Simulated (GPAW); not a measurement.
# WO3 (Pm-3m): G0W0 with GPAW, start to end

Aim: the G0W0 gap of WO3 (Pm-3m) on LDA, step by step.

Method: LDA and many-body steps on it, plane waves, in GPAW 26.7.0.

### Step 1. The structure

It takes space group Pm-3m (No. 221, cubic). The conventional cell has a = 3.806 Å, b = 3.806 Å, c = 3.806 Å, α = 90.00°, β = 90.00°, γ = 90.00°. Nearest to W lie 6 O at 1.90 Å. Nearest to O lie 2 W at 1.90 Å. Farther neighbours and most contacts between anions are not listed.

The cell and positions are those that the Materials Project relaxed with its own functionals (PBE, PBE+U or r2SCAN), kept fixed. Spin-orbit coupling is left out unless a step names it.

### Step 2. Ground state

This step: GPAW 26.7.0; DFT, LDA, plane waves, PAW.

The ground-state density comes first.

The input, run.py:

```python
import json
import numpy as np
from gpaw.mpi import world
from ase import Atoms
from gpaw import GPAW, PW, FermiDirac

atoms = Atoms(['W', 'O', 'O', 'O'],
    cell=[[3.8062047500, 0.0000000000, 0.0000000000],
      [0.0000000000, 3.8062047500, 0.0000000000],
      [0.0000000000, 0.0000000000, 3.8062047500]],
    scaled_positions=[[0.0000000000, 0.0000000000, 0.0000000000],
      [0.0000000000, 0.0000000000, 0.5000000000],
      [0.0000000000, 0.5000000000, 0.0000000000],
      [0.5000000000, 0.0000000000, 0.0000000000]],
    pbc=(True, True, True))
calc = GPAW(mode=PW(600),
    xc='LDA',
    kpts={'size': (6, 6, 6), 'gamma': True},
    occupations=FermiDirac(0.001),
    nbands=-8,
    convergence={'density': 1e-6, 'bands': -3},
    maxiter=100,
    txt='gs.txt')
atoms.calc = calc
res = {'energy': atoms.get_potential_energy()}
kpts = calc.get_ibz_k_points()
res['kpts'] = kpts
res['eigenvalues'] = [calc.get_eigenvalues(kpt=k) for k in range(len(kpts))]
res['n_electrons'] = calc.get_number_of_electrons()
calc.write('gs.gpw')

if world.rank == 0:
    with open('result.json', 'w') as f:
        json.dump(res, f, default=lambda x: x.tolist())
```

Command:

```
mpirun -n 4 gpaw python run.py
```

Numbers of over 12 decimals in the logs are rounded to 6 here.

Output:

```text
__  _  _
 | _ |_)|_||  |
 |__||  | ||/\| - 26.7.0

Input parameters:
  mode=PW(ecut=600.0),
  convergence={'density': 1e-06, 'bands': -3},
  kpts=MonkhorstPack(size=(6, 6, 6), gamma=True),
  maxiter=100,
  nbands=-8,
  occupations=Occupations(name='fermi-dirac', width=0.001, fixmagmom=False),
  xc=XC(name='LDA')
  [... matrices ...]
Diagonalizing LCAO Hamiltonian
Converting LCAO to pw mode
   .--------.
  /|        |
 * |        |
 | |        |
 | |        |
 O .--------.
 |O        /
 W---O----*

Atoms  # Å, Bohr magnetons
|   | symbol |        x |        y |        z |    initial magnetic moments |
| 0 |      W | 0.000000 | 0.000000 | 0.000000 | ( 0.0000,  0.0000,  0.0000) |
| 1 |      O | 0.000000 | 0.000000 | 1.903102 | ( 0.0000,  0.0000,  0.0000) |
| 2 |      O | 0.000000 | 1.903102 | 0.000000 | ( 0.0000,  0.0000,  0.0000) |
| 3 |      O | 1.903102 | 0.000000 | 0.000000 | ( 0.0000,  0.0000,  0.0000) |

Unit cell  # Å
| periodic |        x |        y |        z |  lengths |    angles |
|      yes | 3.806205 | 0.000000 | 0.000000 | 3.806205 | 90.000000 |
|      yes | 0.000000 | 3.806205 | 0.000000 | 3.806205 | 90.000000 |
|      yes | 0.000000 | 0.000000 | 3.806205 | 3.806205 | 90.000000 |

Number of symmetries: 48
Symmetry operations  # r_c * U_cc + t_c -> r_c
|    | kind |            matrix            |
|  0 |  E   |  1, 0, 0,  0, 1, 0,  0, 0, 1 |
|  1 |  σ   |  1, 0, 0,  0, 1, 0,  0, 0,-1 |
|  2 |  σ   |  1, 0, 0,  0, 0, 1,  0, 1, 0 |
|  3 |  C4  |  1, 0, 0,  0, 0, 1,  0,-1, 0 |
|  4 |  C4  |  1, 0, 0,  0, 0,-1,  0, 1, 0 |
|  5 |  σ   |  1, 0, 0,  0, 0,-1,  0,-1, 0 |
|  6 |  σ   |  1, 0, 0,  0,-1, 0,  0, 0, 1 |
|  7 |  C2  |  1, 0, 0,  0,-1, 0,  0, 0,-1 |
|  8 |  σ   |  0, 1, 0,  1, 0, 0,  0, 0, 1 |
|  9 |  C2  |  0, 1, 0,  1, 0, 0,  0, 0,-1 |
| 10 |  C3  |  0, 1, 0,  0, 0, 1,  1, 0, 0 |
| 11 |  S6  |  0, 1, 0,  0, 0, 1, -1, 0, 0 |
| 12 |  S6  |  0, 1, 0,  0, 0,-1,  1, 0, 0 |
| 13 |  C3  |  0, 1, 0,  0, 0,-1, -1, 0, 0 |
| 14 |  C4  |  0, 1, 0, -1, 0, 0,  0, 0, 1 |
| 15 |  S4  |  0, 1, 0, -1, 0, 0,  0, 0,-1 |
| 16 |  C3  |  0, 0, 1,  1, 0, 0,  0, 1, 0 |
| 17 |  S6  |  0, 0, 1,  1, 0, 0,  0,-1, 0 |
| 18 |  σ   |  0, 0, 1,  0, 1, 0,  1, 0, 0 |
| 19 |  C4  |  0, 0, 1,  0, 1, 0, -1, 0, 0 |
| 20 |  C2  |  0, 0, 1,  0,-1, 0,  1, 0, 0 |
| 21 |  S4  |  0, 0, 1,  0,-1, 0, -1, 0, 0 |
| 22 |  S6  |  0, 0, 1, -1, 0, 0,  0, 1, 0 |
| 23 |  C3  |  0, 0, 1, -1, 0, 0,  0,-1, 0 |
| 24 |  S6  |  0, 0,-1,  1, 0, 0,  0, 1, 0 |
| 25 |  C3  |  0, 0,-1,  1, 0, 0,  0,-1, 0 |
| 26 |  C4  |  0, 0,-1,  0, 1, 0,  1, 0, 0 |
| 27 |  σ   |  0, 0,-1,  0, 1, 0, -1, 0, 0 |
| 28 |  S4  |  0, 0,-1,  0,-1, 0,  1, 0, 0 |
| 29 |  C2  |  0, 0,-1,  0,-1, 0, -1, 0, 0 |
| 30 |  C3  |  0, 0,-1, -1, 0, 0,  0, 1, 0 |
| 31 |  S6  |  0, 0,-1, -1, 0, 0,  0,-1, 0 |
| 32 |  C4  |  0,-1, 0,  1, 0, 0,  0, 0, 1 |
| 33 |  S4  |  0,-1, 0,  1, 0, 0,  0, 0,-1 |
| 34 |  S6  |  0,-1, 0,  0, 0, 1,  1, 0, 0 |
| 35 |  C3  |  0,-1, 0,  0, 0, 1, -1, 0, 0 |
| 36 |  C3  |  0,-1, 0,  0, 0,-1,  1, 0, 0 |
| 37 |  S6  |  0,-1, 0,  0, 0,-1, -1, 0, 0 |
| 38 |  σ   |  0,-1, 0, -1, 0, 0,  0, 0, 1 |
| 39 |  C2  |  0,-1, 0, -1, 0, 0,  0, 0,-1 |
| 40 |  σ   | -1, 0, 0,  0, 1, 0,  0, 0, 1 |
| 41 |  C2  | -1, 0, 0,  0, 1, 0,  0, 0,-1 |
| 42 |  C2  | -1, 0, 0,  0, 0, 1,  0, 1, 0 |
| 43 |  S4  | -1, 0, 0,  0, 0, 1,  0,-1, 0 |
| 44 |  S4  | -1, 0, 0,  0, 0,-1,  0, 1, 0 |
| 45 |  C2  | -1, 0, 0,  0, 0,-1,  0,-1, 0 |
| 46 |  C2  | -1, 0, 0,  0,-1, 0,  0, 0, 1 |
| 47 |  i   | -1, 0, 0,  0,-1, 0,  0, 0,-1 |

BZ-sampling:
  Number of BZ points: 216
  Number of IBZ points: 20

  Monkhorst-Pack size: [6, 6, 6]
  Monkhorst-Pack shift: [0.083333, 0.083333, 0.083333]

K-points  # in reciprocal-cell coordinates
|     |                                coordinates |     weight |
|   0 | (  0.00000000,   0.00000000,   0.00000000) | 0.00462963 |
|   1 | (  0.16666667,   0.00000000,   0.00000000) | 0.02777778 |
|   2 | (  0.16666667,   0.16666667,   0.00000000) | 0.05555556 |
|   3 | (  0.16666667,   0.16666667,   0.16666667) | 0.03703704 |
|   4 | (  0.33333333,   0.00000000,   0.00000000) | 0.02777778 |
|   5 | (  0.33333333,   0.16666667,   0.00000000) | 0.11111111 |
|   6 | (  0.33333333,   0.16666667,   0.16666667) | 0.11111111 |
|   7 | (  0.33333333,   0.33333333,   0.00000000) | 0.05555556 |
|   8 | (  0.33333333,   0.33333333,   0.16666667) | 0.11111111 |
|   9 | (  0.33333333,   0.33333333,   0.33333333) | 0.03703704 |
| ... |                                            |            |
|  19 | (  0.50000000,   0.50000000,   0.50000000) | 0.00462963 |

Plane wave coefficients: 1856
Cutoff: 600.0 eV

Spin-components: 1 (collinear spins)
Bands:           24
Projectors:      21
Spin-degeneracy: 2
Datatype:        complex128

  Storage: CPU
  Wave functions: 14_123_520 bytes (3_530_880 per core)
  Projectors: 14_123_520 bytes (3_530_880 per core)
  [... matrices ...]
Parallelization:
  kpt:    4
  domain: 1
  band:   1

Density:
  Valence electrons: 32.0
  Components: 1
  Grid points: [24 24 24]
  Charge: 0.0  # |e|

Potential:
  Grid points: [24 24 24]

species:
  W:
    name:    Tungsten
    Z:       74.0
    valence: 14
    core:    60
    charge:  0.0  # [|e|]
    compensation charges:
      type: gauss
      rc: 0.40  # [Å]
      lmax: 2
    cutoffs:
      filter: 2.36  # [Å]
      core: 3.02  # [Å]
    projectors
    | kind |    occ | energy [eV] | rcut [Å] |
    |   5s |  2.000 |     -79.053 |    1.344 |
    |   6s |  2.000 |      -5.886 |    1.344 |
    |   5p |  6.000 |     -43.417 |    1.355 |
    |   6p |  0.000 |      -1.469 |    1.355 |
    |   5d |  4.000 |      -4.693 |    1.228 |
    |    d |        |      22.518 |    1.228 |

    Using partial waves for W as LCAO basis

  O:
    name:    Oxygen
    Z:       8.0
    valence: 6
    core:    2
    charge:  0.0  # [|e|]
    compensation charges:
      type: gauss
      rc: 0.21  # [Å]
      lmax: 2
    cutoffs:
      filter: 1.17  # [Å]
      core: 0.83  # [Å]
    projectors
    | kind |    occ | energy [eV] | rcut [Å] |
    |   2s |  2.000 |     -23.752 |    0.688 |
    |   2p |  4.000 |      -9.195 |    0.598 |
    |    s |        |       3.459 |    0.688 |
    |    p |        |      18.016 |    0.598 |
    |    d |        |       0.000 |    0.619 |

    Using partial waves for O as LCAO basis

Reference energy: -444599.830419  # eV

eigensolver:
  PPCG
  Converge bands: -3
  niter=2

density mixing:
  MSR1-Mixer
  Pratt-step length: 0.05
  Maximum mixing coefficient: 0.75
  Old densities: 10
  SVD Regularization: 0.005
  Good broyden scale: 1.0
  Trust region scale: 1.0
  Backstep threshold: 4.0
  History deletion threshold: 6.0
  Fourier metric: weight=20.0, sigma=0.015

occupation numbers:
  Fermi-Dirac:
    width: 0.0010  # eV

poisson solver:
  ecut: 4800.0  # eV

xc functional:
  name: None

Initialization done in: 1.240 s

convergence criteria:
- Maximum integral of absolute [dens]ity change: 1e-06 electrons / valence electron
- Maximum [total energy] change in last 3 cyles: 0.0005 eV / valence electron
- Maximum integral of absolute [eigenst]ate change: 4e-08 eV^2 / valence electron
maximum number of iterations: 100

SCF iterations
|iter     |     time |      energy | eigst |  dens |
|iter:   1|  |  -45.605731 | +0.45 |       |
|iter:   2|  |  -43.625606 | -0.57 | -0.77 |
|iter:   3|  |  -39.447195 | -0.14 | -0.83 |
|iter:   4|  |  -39.297042 | -1.41 | -1.38 |
|iter:   5|  |  -39.238678 | -1.94 | -1.61 |
|iter:   6|  |  -39.229023 | -3.20 | -2.13 |
|iter:   7|  |  -39.228221c| -2.26 | -2.74 |
|iter:   8|  |  -39.228210c| -4.67 | -3.47 |
|iter:   9|  |  -39.228207c| -3.01 | -3.85 |
|iter:  10|  |  -39.228207c| -5.62 | -4.91 |
|iter:  11|  |  -39.228207c| -8.14c| -5.75 |
|iter:  12|  |  -39.228207c| -9.38c| -6.47c|

Converged in 12 steps
SCF loop duration: 3.929 s (0.327 s/step)
Energy contributions relative to reference atoms: (reference = -444599.830419)
  [... matrices ...]
Energy contributions:
  Kinetic:          19.066952
  Coulomb:         -27.396626
  Zero:              0.419604
  External:          0.000000
  Xc:              -31.318137
  Entropy:          -0.000000
  Spinorbit:         0.000000
  ----------------------------
  Free energy:     -39.228207
  Extrapolated:    -39.228207

dipole moment: (-35.706019, -35.706019, -35.706019)  # |e|*Ang

Fermi level: 2.822
Eigenvalues  # (at kpt = [0.000, 0.000, 0.000])
| band index |      eig [eV] | occ [0-2] |
|          0 |       -71.860 |     2.000 |
|        ... |               |           |
|          8 |        -0.385 |     2.000 |
|          9 |        -0.385 |     2.000 |
|         10 |         1.574 |     2.000 |
|         11 |         1.574 |     2.000 |
|         12 |         1.574 |     2.000 |
|         13 |         1.694 |     2.000 |
|         14 |         1.694 |     2.000 |
|         15 |         1.694 |     2.000 |
|         16 |         3.262 |     0.000 |
|         17 |         3.262 |     0.000 |
|         18 |         3.262 |     0.000 |
|         19 |         8.383 |     0.000 |
|         20 |         8.383 |     0.000 |
|         21 |         9.229 |     0.000 |
|         22 |        16.900 |     0.000 |
|         23 |        19.268 |     0.000 |

Gap: 0.495 eV
Transition (v -> c):
  (s=0, k=19, n=15, [0.50, 0.50, 0.50]) -> (s=0, k=0, n=16, [0.00, 0.00, 0.00])
Direct/indirect transitions are different
Direct gap: 1.568 eV
Transition at: (s=0, k=0, n=15, [0.00, 0.00, 0.00])
# Writing to gs.gpw (mode='')
  [... matrices ...]
```

Elapsed: 6.8 s, on 4 MPI ranks of Arm Neoverse V2, shared host; peak memory 0.7 GiB.

Numbers from this step:

```yaml
total_energy: -39.23 eV
gap: 0.4947 eV
k_of_the_valence_top: 0.5, 0.5, 0.5
k_of_the_conduction_bottom: 0, 0, 0
least_direct_gap: 1.568 eV
```

The gap is indirect, with the least direct gap 1.07 eV higher.

### Step 3. Empty states on the mesh, 4×4×4 mesh, 364 bands

The sums over transitions need many empty states on a uniform mesh; this step solves for them.

The input, run.py:

```python
import json
import numpy as np
from gpaw.mpi import world
from gpaw import GPAW

calc = GPAW('gs.gpw').fixed_density(kpts={'size': (4, 4, 4), 'gamma': True},
    parallel={'domain': 1, 'band': 1},
    txt='nscf.txt')
calc.diagonalize_full_hamiltonian(nbands=364)
calc.write('full.gpw', mode='all')
res = {}
kpts = calc.get_ibz_k_points()
res['kpts'] = kpts
res['eigenvalues'] = [calc.get_eigenvalues(kpt=k) for k in range(len(kpts))]
res['n_electrons'] = calc.get_number_of_electrons()

if world.rank == 0:
    with open('result.json', 'w') as f:
        json.dump(res, f, default=lambda x: x.tolist())
```

Command:

```
mpirun -n 4 gpaw python run.py
```

Output:

```text
Diagonalizing LCAO Hamiltonian
Converting LCAO to pw mode
convergence criteria:
- Maximum integral of absolute [eigenst]ate change: 4e-08 eV^2 / valence electron
maximum number of iterations: 100

SCF iterations
|iter     |     time |      energy | eigst |  dens |
|iter:   1|  |             | +0.66 |       |
|iter:   2|  |             | -0.72 |       |
|iter:   3|  |             | -1.68 |       |
|iter:   4|  |             | -3.45 |       |
|iter:   5|  |             | -5.02 |       |
|iter:   6|  |             | -6.46 |       |
|iter:   7|  |             | -7.54c|       |
SCF steps: 7
  __  _  _
 | _ |_)|_||  |
 |__||  | ||/\| - 26.7.0

Input parameters:
  mode=PW(ecut=600.0),
  convergence={'density': 1e-06, 'bands': -3},
  gpts=array([24, 24, 24]),
  kpts=MonkhorstPack(size=(4, 4, 4), gamma=True),
  maxiter=100,
  nbands=24,
  occupations=Occupations(name='fermi-dirac', width=0.001, fixmagmom=False),
  parallel={'domain': 1, 'band': 1},
  xc=XC(name='LDA')
Matrix size: 1839x1839
# Writing to full.gpw (mode='all')
  [... matrices ...]

timing:  # [seconds]
  Total: 18.149  # ━━━━━━━━━━━━━━━━━━━━━━━━━━━━━━━━━━━━━━━━━━━━━━━━━━━━━━━━━━
```

It took 22 s on 4 MPI ranks; peak memory 1.8 GiB; 89 s of CPU time.

This step gave:

```
gap                                                           : 0.4947 eV
k of the valence top                                          : 0.5, 0.5, 0.5
k of the conduction bottom                                    : 0, 0, 0
least direct gap                                              : 1.568 eV
k points computed                                             : 10
lowest point of the top converged band, above the valence top : 189.4029 eV
```

On this mesh the gap is 0.495 eV.

(Part 1 of 2 ends here.)

[Paths, hosts, dates, memory and timing lines, banners, echoed tables and standing remarks are left out of the program output.]

[Logs are printed without paths, hosts, clocks, repeated set-up lines and the standing remarks that a program may print on its own settings, such as how far it seeks lower states.]

[Runs of the session that timed out or met a known fault of the program may be left out.]

[Hosts, paths, dates, database ids (printed as entryN), source tags and the programs' standing remarks are cut or masked in the printed files.]
